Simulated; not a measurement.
# TlBr (Fm-3m): phonons and vibrational spectra

How does TlBr (Fm-3m) vibrate, and is this structure a minimum?

Calculated with an electronic-structure code; DFT LDA, scalar-relativistic, plane waves, PAW; PAW set soft_1.

Most raw output is cut from this account.

**1. The structure**

It takes space group Fm-3m (No. 225, cubic). Conventional cell: a = 6.684 Å, b = 6.684 Å, c = 6.684 Å, α = 90.00°, β = 90.00°, γ = 90.00°. Tl has 6 Br at 3.34 Å nearest. Br has 6 Tl at 3.34 Å nearest. Farther neighbours and most contacts between anions are not listed.

Structure file:

```cif
data_structure
_symmetry_space_group_name_H-M 'P 1'
_symmetry_Int_Tables_number 1
_cell_length_a 4.7264
_cell_length_b 4.7264
_cell_length_c 4.7264
_cell_angle_alpha 60.000
_cell_angle_beta 60.000
_cell_angle_gamma 60.000
_cell_volume 74.66
loop_
_atom_site_label
_atom_site_type_symbol
_atom_site_fract_x
_atom_site_fract_y
_atom_site_fract_z
_atom_site_occupancy
Tl1 Tl 0.00000 0.00000 0.00000 1
Br2 Br 0.50000 0.50000 0.50000 1
```

**2. Relaxation**

Harmonic phonons are second derivatives at a point where the forces vanish, and they are wanted at zero stress, so atoms and cell are relaxed first.

The input, input.yaml:

```yaml
crystal:
  lattice:
    - [0.0, 3.3420417635, 3.3420417635]
    - [3.3420417635, 0.0, 3.3420417635]
    - [3.3420417635, 3.3420417635, 0.0]
  atoms:
    - { symbol: Tl, position: [0.0, 0.0, 0.0] }
    - { symbol: Br, position: [0.5, 0.5, 0.5] }
kpoints:
  mp_grid: { grid: [8, 8, 8] }
hamiltonian:
  xc: lda
  pseudopotentials: { kind: paw, paw: { folder: soft_1 }, xc_functional: pbe }
scf:
  occupations: { method: gaussian, width: 0.02 }
output:
  forces: true
  stress: true
  eigenvalues: true
relax:
  adjacent_minimum: "off"
  f_tol: 0.005
  max_steps: 80
  cell: { stress_tol: 0.05 }
```

Command:

```bash
> dft run input.yaml --threads 4 --pin off --max-ram 10240MiB --backend cpu --events-out ev --progress --plain --runs-dir out
```

Elapsed: 1.2 s, on 4 threads of AMD EPYC 9R45, shared host; peak memory 0.42 GiB; 3.7 s of CPU time.

Relaxation path:

```
step  energy less that of the first step (eV)  largest force component (eV/Å)  pressure (GPa)  volume (Å³)
   1                                   0.0000                          0.0000           -2.35        74.66
   2                                  -0.0589                          0.0000           -1.10        69.37
   3                                  -0.0697                          0.0000            0.37        65.29
   4                                  -0.0706                          0.0000           -0.03        66.27
  5*                                  -0.0701                          0.0000           -0.04        66.27
```

Relaxation steps marked * repeat the geometry before them on a plane-wave basis chosen anew for their cell, so energy and pressure can jump there.

The run keeps the 48 symmetry operations that it works with, so distortions that break them were not tested.

```
conventional cell, symmetrised  before  after   change
                         a (Å)   6.684  6.424   -3.9 %
                         b (Å)   6.684  6.424   -3.9 %
                         c (Å)   6.684  6.424   -3.9 %
              volume (Å³/atom)   37.33  33.14  -11.2 %
```

Final coordinates:

```
Tl Br
1.0
     0.00000    3.21194    3.21194
     3.21194    0.00000    3.21194
     3.21194    3.21194    0.00000
Tl Br
1 1
Direct
  0.00000 0.00000 0.00000
  0.50000 0.50000 0.50000
```

This step gave:

* pressure: -0.03648 GPa
* gap on the k-mesh: 1.501 eV
* volume per atom: 33.14 Å³
* direct gap on mesh: 1.501 eV

In this step the volume went from 37.33 to 33.14 Å³/atom.

**3. Relaxation**

The relaxation is repeated from its end on the same settings, as a check that it has come to rest.

Edit input.yaml of step 2 so:

```diff
@@ -2,5 +2,5 @@
   lattice:
-    - [0.0, 3.3420417635, 3.3420417635]
-    - [3.3420417635, 0.0, 3.3420417635]
-    - [3.3420417635, 3.3420417635, 0.0]
+    - [0.0, 3.2119414174, 3.2119414174]
+    - [3.2119414174, 0.0, 3.2119414174]
+    - [3.2119414174, 3.2119414174, 0.0]
   atoms:
```

Wall time 0.52 s (4 threads); peak memory 0.4 GiB; 1.5 s of CPU time.

Little changed from the start: no atom moved by 0.005 Å and no cell edge by 0.1 %.

In this step the volume went from 33.14 to 33.14 Å³/atom.

**4. Tight relaxation**

Phonons need a cell at rest on their own settings, so the relaxation is repeated with tight tolerances on forces and stress, using the mesh and the filling of the phonon run that follows.

Edit input.yaml of step 3 so:

```diff
@@ -14,3 +14,3 @@
 scf:
-  occupations: { method: gaussian, width: 0.02 }
+  occupations: { method: fixed }
 output:
@@ -21,4 +21,4 @@
   adjacent_minimum: "off"
-  f_tol: 0.005
-  max_steps: 80
-  cell: { stress_tol: 0.05 }
+  f_tol: 0.001
+  max_steps: 60
+  cell: { stress_tol: 0.01 }
```

It took 0.66 s on 4 threads; peak memory 0.4 GiB.

Little changed from the start: no atom moved by 0.005 Å and no cell edge by 0.1 %.

This step gave:

- pressure: -0.008021 GPa
- gap on the k-mesh: 1.497 eV
- volume per atom: 33.10 Å³
- direct gap on mesh: 1.497 eV

The forces vanish by symmetry and the pressure is -0.008 GPa, within the tolerances set. The cell now holds 33.10 Å³/atom.

**5. Modes at Γ**

The zone centre comes first: it holds the modes that light can see, as far as symmetry allows. The response to a homogeneous field gives the Born charges and the dielectric tensor.

input.yaml, the sections that differ from step 4:

```yaml
crystal:
  lattice:
    - [0.0, 3.2107813411, 3.2107813411]
    - [3.2107813411, 0.0, 3.2107813411]
    - [3.2107813411, 3.2107813411, 0.0]
  atoms:
    - { symbol: Tl, position: [0.0, 0.0, 0.0] }
    - { symbol: Br, position: [0.5, 0.5, 0.5] }
output:
  eigenvalues: true
phonons:
  method: dfpt
  dielectric: true
  rigid_motions: translations
# kpoints, hamiltonian, scf: as in step 4
# relax: removed
```

Run time: 5.2 s. Hardware: 4 threads; peak memory 0.6 GiB.

This step gave:

* sum-rule residual before enforcement: 1.31e-4 eV/Å²
* miss of the charge sum rule: 0.003023 e
* estimated error of the dielectric tensor: 0.01890
* estimated error of the Born charges: 0.01574 e
* point group: m-3m
* highest optical mode at the zone centre (no LO-TO term): 67.57 cm⁻¹
* lowest optical zone-centre mode: 67.57 cm⁻¹
* mean high-frequency dielectric constant: 6.003
* largest Born charge (third of the trace): 1.990 e
* mean static dielectric constant: 17.22
* top of the zone-centre spectrum with the field: 114.5 cm⁻¹

Without the LO-TO term. Patterns of degenerate modes are one choice out of their space. The modes at Γ (shares of kinetic energy by element, %):

```
mode  frequency (cm⁻¹)  symmetry  Tl %  Br %
   1               0.0  acoustic    72    28
   2               0.0  acoustic    72    28
   3               0.0  acoustic    72    28
   4              67.6       T1u    28    72
   5              67.6       T1u    28    72
   6              67.6       T1u    28    72
```

Displacements in mode 5 (67.6 cm⁻¹), the largest set to 1:
```
Tl1  0.00  0.00 -0.39
Br2  0.00  0.00  1.00
```

Optical modes at the zone centre, without and with the macroscopic field of the longitudinal modes; each column is sorted by frequency, so a row need not hold one and the same mode. Modes with and without the field, by row:

```
rank among optical modes  no field (cm⁻¹)  q along (1, 0, 0) (cm⁻¹)
                       1             67.6                      67.6
                       2             67.6                      67.6
                       3             67.6                     114.5
```

Born charge (rows field, columns displacement) (e), principal values of the symmetric part by kind of site:

```
atom  atoms with these values    low  middle   high   mean
 Tl1                        1   1.99    1.99   1.99   1.99
 Br2                        1  -1.99   -1.99  -1.99  -1.99
```

In full for Tl1:

```
1.99 0.00 0.00
0.00 1.99 0.00
0.00 0.00 1.99
```

High-frequency dielectric tensor:

```
6.00 0.00 0.00
0.00 6.00 0.00
0.00 0.00 6.00
```

Static dielectric tensor (ions relaxed, fixed cell):

```
17.22  0.00  0.00
 0.00 17.22  0.00
 0.00  0.00 17.22
```

Transverse modes. Lines of the infrared spectrum (strongest = 100):

```
position (cm⁻¹)  label  relative intensity
             68    T1u                 100
```

Before it was imposed, the acoustic sum rule was missed by 1.3e-4 eV/Å² and the charge sum rule by 0.0030 e. Small misses are needed for a sound result but don't prove that mesh and cutoff are converged. The lowest optical mode is real, 67.6 cm⁻¹.

**6. The dispersion**

Stability and thermal properties need the whole zone. Linear response on a 4×4×4 q mesh gives force constants as far as a supercell of that size would, and the tensors from the zone-centre run are typed in so that the long-range dipole term is interpolated apart.

input.yaml, the sections that differ from step 5:

```yaml
phonons:
  method: dfpt
  qmesh: [4, 4, 4]
  temperatures: { t_max: 1000, t_step: 50 }
  qpath:
    path:
      - [[0.0, 0.0, 0.0], [0.5, 0.0, 0.5], [0.625, 0.25, 0.625]]
      - [[0.375, 0.375, 0.75], [0.0, 0.0, 0.0], [0.5, 0.5, 0.5], [0.5, 0.25, 0.75], [0.5, 0.0, 0.5]]
    npoints: 10
  non_analytic_term:
    high_frequency_dielectric_tensor: [[6.0029, 0.0, 0.0], [0.0, 6.0029, 0.0], [0.0, 0.0, 6.0029]]
    born_effective_charges:
      - { species: Tl, tensor: [[1.9898, 0.0, 0.0], [0.0, 1.9898, 0.0], [0.0, 0.0, 1.9898]] }
      - { species: Br, tensor: [[-1.9898, 0.0, 0.0], [0.0, -1.9898, 0.0], [0.0, 0.0, -1.9898]] }
    source: "zone-centre run at this cell"
# crystal, kpoints, hamiltonian, scf, output: as in step 5
```

Elapsed: 30 s, on 4 threads; peak memory 1.2 GiB; 1.9 min of CPU time.

This step gave:

| Item | Value |
| --- | --- |
| sum-rule residual before enforcement | 1.64e-4 eV/Å² |
| lowest frequency on the path | 0 cm⁻¹ |
| highest frequency on the path or at a solved wavevector | 114.5 cm⁻¹ |
| mean frequency | 59.5 cm⁻¹ |
| Debye temperature (second moment) | 121 K |
| logarithmic mean frequency | 52.5 cm⁻¹ |
| lowest mode on the q mesh (acoustic modes at Γ apart) | 12.29 cm⁻¹ |
| zero-point energy per atom | 11.06 meV |
| heat capacity at 300 K | 24.74 J/(mol atoms K) |
| vibrational entropy at 300 K | 59.47 J/(mol atoms K) |

Frequencies (cm⁻¹) solved at each irreducible wavevector; negative means imaginary. Frequencies by wavevector, by row:

```
q in reciprocal lattice units  star  mode 1  mode 2  mode 3  mode 4  mode 5  mode 6
                        0 0 0     1       0       0       0    67.6    67.6    67.6
                     0 0 0.25     8    29.6    29.6    43.7    78.7    78.7   112.8
                     0 0 -0.5     4    39.2    39.2    68.1    86.8    86.8     105
                  0 0.25 0.25     6    12.3    12.3    55.7    69.4    69.4    96.2
                  0 0.25 -0.5    24    32.8    37.5    46.4    77.5    79.2    92.4
                 0 0.25 -0.25    12    18.6    38.7      61    70.1    85.1   100.2
                  0 -0.5 -0.5     3    14.1    14.1    20.4    64.3    67.1    67.1
              0.25 -0.5 -0.25     6    20.3    20.3    49.6    67.2    67.2    91.4
```

Interpolated from a 4×4×4 q mesh, with the LO-TO term (at Γ the limit along the path; where Γ stands inside the path, tables give the limit on arrival). Phonon branches along the path, in cm⁻¹:

```
    point  branch 1  branch 2  branch 3  branch 4  branch 5  branch 6
        Γ         0         0         0        68        68       114
  halfway        12        12        56        69        69        96
        X        14        14        20        64        67        67
  halfway        22        23        27        65        69        75
        U        26        33        44        67        75        88
jump to K        26        33        44        67        75        88
  halfway        16        36        53        72        83       107
        Γ         0         0         0        68        68       114
  halfway        30        30        44        79        79       113
        L        39        39        68        87        87       105
  halfway        36        37        54        80        81        98
        W        20        20        50        67        67        91
  halfway        18        24        37        66        69        81
        X        14        14        20        64        67        67
```

Tetrahedra on a 20×20×20 mesh, mean over bins of 1 cm-1. Interpolated from a 4×4×4 q mesh. The phonon density of states by wavenumber; read off at these points:

```
wavenumber (cm⁻¹)  phonon density of states (1/cm⁻¹/cell)
             2.50                                  7.0e-5
             5.00                                  3.1e-4
             7.50                                 0.00152
            10.00                                 0.00338
            12.50                                  0.0118
            15.00                                  0.0262
            17.50                                  0.0505
            20.00                                  0.0664
            22.50                                  0.0715
            25.00                                  0.0816
            27.50                                  0.0745
            30.00                                  0.0751
            32.50                                  0.0824
            35.00                                  0.0998
            37.50                                   0.152
            38.50                                   0.216
            40.00                                  0.0331
            42.50                                  0.0191
            45.00                                  0.0255
            47.50                                  0.0359
            50.00                                  0.0518
            52.50                                  0.0596
            53.50                                  0.0748
            55.00                                  0.0552
            57.50                                  0.0444
            60.00                                  0.0303
            62.50                                  0.0102
            65.00                                  0.0122
            67.50                                  0.0468
            70.00                                   0.149
            71.50                                   0.171
            72.50                                   0.140
            75.00                                   0.102
            77.50                                  0.0924
            80.00                                  0.0916
            82.50                                  0.0970
            84.50                                   0.110
            85.00                                   0.104
            87.50                                  0.0202
            90.00                                  0.0254
            92.50                                  0.0391
            95.00                                  0.0443
            95.50                                  0.0458
            97.50                                  0.0457
           100.00                                  0.0407
           102.50                                  0.0370
           105.00                                  0.0323
           107.50                                  0.0226
           110.00                                  0.0193
           112.50                                  0.0180
```

Phonopy on the run's constants, 15x15x15 mesh, Gaussian sigma 2.0 cm-1. Interpolated from a 4×4×4 q mesh. Partial phonon density of states against wavenumber; read off at these points; values in 1/cm⁻¹/cell:

```
wavenumber (cm⁻¹)       Br       Tl
             -5.0        0   7.8e-6
              0.0   5.0e-5   1.3e-4
              5.0   1.7e-4   4.6e-4
             10.0  0.00158  0.00432
             15.0  0.00875   0.0226
             20.0   0.0182   0.0446
             23.8   0.0209   0.0528
             25.0   0.0207   0.0545
             30.0   0.0145   0.0601
             35.0  0.00985   0.0945
             37.7  0.00698    0.115
             40.0  0.00468   0.0721
             45.0  0.00433   0.0233
             50.0  0.00692   0.0424
             53.3  0.00768   0.0490
             55.0  0.00722   0.0470
             60.0  0.00353   0.0256
             65.0   0.0122   0.0131
             70.0   0.0850   0.0373
             71.5   0.0960   0.0382
             75.0   0.0813   0.0242
             80.0   0.0781   0.0132
             83.6   0.0887  0.00843
             85.0   0.0826  0.00644
             90.0   0.0310  0.00189
             95.0   0.0407  0.00167
             96.6   0.0423  0.00161
            100.0   0.0390  0.00170
            105.0   0.0282  0.00256
            110.0   0.0164  0.00342
            115.0  0.00566  0.00173
            120.0   4.0e-5   1.0e-5
            125.0        0        0
```

Second derivatives of the energy by pair, one row for each kind of neighbour of each atom listed. Each entry sums the pair over the periodic images of the supercell that the q mesh stands for, and in a polar crystal it holds the long-range dipole part too. Force constants by pair, by row:

```
atom  neighbour  distance (Å)  third of the trace (eV/Å²)  along the pair's line (eV/Å²)
 Tl1     itself             0                        1.71                              –
 Tl1         Br         3.211                     -0.2422                         -0.564
 Tl1         Tl         4.541                      -0.005                        -0.2591
 Tl1         Br         5.561                     -0.0044                         0.0566
 Tl1         Tl         6.422                     -0.0493                        -0.1744
 Tl1         Br          7.18                      0.0091                         0.0666
 Br2     itself             0                       1.815                              –
 Br2         Tl         3.211                     -0.2422                         -0.564
 Br2         Br         4.541                      0.0269                        -0.0847
 Br2         Tl         5.561                     -0.0044                         0.0566
 Br2         Br         6.422                      -0.141                        -0.4013
 Br2         Tl          7.18                      0.0091                         0.0666
```

(Part 1 of 2 ends here.)

[Logs are printed without paths, hosts, clocks, repeated set-up lines and the standing remarks that a program may print on its own settings, such as how far it seeks lower states.]

[Hosts, paths, dates, database ids (printed as entryN), source tags and the programs' standing remarks are cut or masked in the printed files.]
